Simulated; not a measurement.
# GeSe (Pnma): G0W0 under other settings

Aim: change settings of a G0W0 run on GeSe (Pnma) and see what moves.

Calculated with an electronic-structure code; G0W0 on PBE, plane waves, PAW.

This is a report of a sequence of runs, with most program output left out.

The database entry behind the starting cell differs from later determinations by our own check (about 0.3 % short), so it need not match the best structure at ambient conditions.

### 1. Starting point

Symmetry: Pnma, No. 62, orthorhombic system. The conventional cell has a = 10.790 Å, b = 3.820 Å, c = 4.380 Å, α = 90.00°, β = 90.00°, γ = 90.00°. Ge has 3 Se at 2.54 to 2.58 Å nearest. Se has 3 Ge at 2.54 to 2.58 Å nearest. Farther neighbours and most contacts between anions are not listed.

Coordinates:

```cif
data_structure
_symmetry_space_group_name_H-M 'P 1'
_symmetry_Int_Tables_number 1
_cell_length_a 10.7900
_cell_length_b 3.8200
_cell_length_c 4.3800
_cell_angle_alpha 90.000
_cell_angle_beta 90.000
_cell_angle_gamma 90.000
_cell_volume 180.53
loop_
_atom_site_label
_atom_site_type_symbol
_atom_site_fract_x
_atom_site_fract_y
_atom_site_fract_z
_atom_site_occupancy
Ge1 Ge 0.12100 0.75000 0.89400 1
Ge2 Ge 0.62100 0.75000 0.60600 1
Ge3 Ge 0.37900 0.25000 0.39400 1
Ge4 Ge 0.87900 0.25000 0.10600 1
Se5 Se 0.85200 0.75000 0.49700 1
Se6 Se 0.35200 0.75000 0.00300 1
Se7 Se 0.64800 0.25000 0.99700 1
Se8 Se 0.14800 0.25000 0.50300 1
```

The cell and positions come from the Crystallography Open Database and are kept as given unless a step says otherwise. The default PAW set here is soft_2. Its files were made with PBE.

### 2. The base run: 2×4×4 mesh, 538 empty bands, screening to 120 eV

Now the one-shot GW correction: screening in the RPA, then the self-energy of the levels asked for.

input.yaml reads:

```yaml
crystal:
  lattice:
    - [10.79, 0.0, 0.0]
    - [0.0, 3.82, 0.0]
    - [0.0, 0.0, 4.38]
  atoms:
    - { symbol: Ge, position: [0.121, 0.75, 0.894] }
    - { symbol: Ge, position: [0.621, 0.75, 0.606] }
    - { symbol: Ge, position: [0.379, 0.25, 0.394] }
    - { symbol: Ge, position: [0.879, 0.25, 0.106] }
    - { symbol: Se, position: [0.852, 0.75, 0.497] }
    - { symbol: Se, position: [0.352, 0.75, 0.003] }
    - { symbol: Se, position: [0.648, 0.25, 0.997] }
    - { symbol: Se, position: [0.148, 0.25, 0.503] }
kpoints:
  mp_grid: { grid: [2, 4, 4] }
hamiltonian:
  xc: pbe
scf:
  occupations: { method: fixed }
gw:
  n_empty_bands: 538
  ecut_chi: 120
  qp_bands: [v2, c2]
  qp_kpoints: band_edges
  screening: { model: contour_deformation }
```

Started as:

```sh
> dft run input.yaml --threads 3 --pin off --max-ram 64512MiB --backend cuda --events-out ev --progress --plain --runs-dir out --devices 1 --max-vram 24GiB  # rebuilt from the run's record
```

The job ended after 24 s (1 × NVIDIA H100 80GB HBM3 (shared by 3 runs) with 3 threads of AMD EPYC 7R13 (Zen 3), shared host; peak memory 2.8 GiB).

This step gave:

```
bands summed                                 : 598
RPA ε∞ on this mesh (eigenvalues)            : 13.15, 14.09, 21.59
plane waves in the screening matrix          : 535
q-points in the mesh                         : 32
G0W0 gap on the mesh                         : 1.107 eV
k of the valence top                         : 0, 0, 0
k of the conduction bottom                   : 0, 0, 0
starting gap on the mesh                     : 0.7349 eV
Z at the valence top                         : 0.7542
Z at the conduction bottom                   : 0.7721
least direct G0W0 gap on the computed points : 1.107 eV
```

The gap on the mesh goes from 0.73 eV to 1.11 eV, a correction of +0.37 eV. Between the two edge states, bare exchange in place of the xc potential would open the gap by 4.85 eV, and correlation takes back 4.47 eV.

### 3. Variant: larger pair-density box

Edit input.yaml of step 2 so:

```diff
@@ -21,4 +21,4 @@
 gw:
-  n_empty_bands: 538
-  ecut_chi: 120
+  n_empty_bands: 409
+  ecut_chi: 100
   qp_bands: [v2, c2]
@@ -26 +26,2 @@
   screening: { model: contour_deformation }
+  ecutfock_ratio: 2
```

The job ended after 35 s (1 × NVIDIA H100 80GB HBM3 (shared by 3 runs) with 3 threads; peak memory 2.2 GiB; 63 s of CPU time).

The G0W0 gap on the mesh is 1.075 eV.

Against the base:

```csv
setting,base,variant
empty bands,538,409
screening cutoff (eV),120,100
ecutfock ratio,-,2
```

```csv
quantity,variant,base
starting gap on the mesh,0.735,0.735
G0W0 gap on the mesh,1.075,1.107
least direct G0W0 gap on the computed points,1.075,1.107
Z at the valence top,0.754,0.754
Z at the conduction bottom,0.772,0.772
```

### 4. Variant: low screening cutoff

Edit input.yaml of step 3 so:

```diff
@@ -21,4 +21,4 @@
 gw:
-  n_empty_bands: 409
-  ecut_chi: 100
+  n_empty_bands: 538
+  ecut_chi: 40
   qp_bands: [v2, c2]
@@ -26,2 +26 @@
   screening: { model: contour_deformation }
-  ecutfock_ratio: 2
```

The job ended after 28 s (1 × NVIDIA H100 80GB HBM3 (shared by 3 runs) with 3 threads; peak memory 2.2 GiB; 47 s of CPU time).

Against the base:

```csv
setting,base,variant
screening cutoff (eV),120,40
```

```csv
quantity,variant,base
starting gap on the mesh,0.735,0.735
G0W0 gap on the mesh,0.923,1.107
least direct G0W0 gap on the computed points,0.923,1.107
Z at the valence top,0.762,0.754
Z at the conduction bottom,0.776,0.772
```

### 5. Outcome

| Quantity | Value |
| --- | --- |
| base | 1.11 eV, 24 s |
| larger pair-density box | 1.08 eV, 35 s |
| low screening cutoff | 0.92 eV, 28 s |

What this shows: Larger pair-density box: the gap moves by −0.03 eV. The variant differs from the base in empty bands, screening cutoff and ecutfock ratio together, so the change can't be laid to one of them. Low screening cutoff: the gap moves by −0.18 eV; such settings are too crude to quote. All runs here use a coarse mesh and modest cutoffs; they test settings and are not final values. The 2×4×4 mesh is coarse for this cell (its supercell is 15 Å along the shortest edge). The RPA ε∞ on it, from the PBE start, is 13.15, 14.09 and 21.59; such meshes misread the long-range screening, most where the gap is narrow. The many-body steps are scalar-relativistic: spin-orbit coupling is not in them.

[Paths, hosts, dates, memory and timing lines, banners, echoed tables and standing remarks are left out of the program output.]

[Logs are printed without paths, hosts, clocks, repeated set-up lines and the standing remarks that a program may print on its own settings, such as how far it seeks lower states.]

[Runs of the session that timed out or met a known fault of the program may be left out.]

[Cells called generated may have been cut or substituted from an entry of the Crystallography Open Database or the Materials Project.]

[Hosts, paths, dates, database ids (printed as entryN), source tags and the programs' standing remarks are cut or masked in the printed files.]
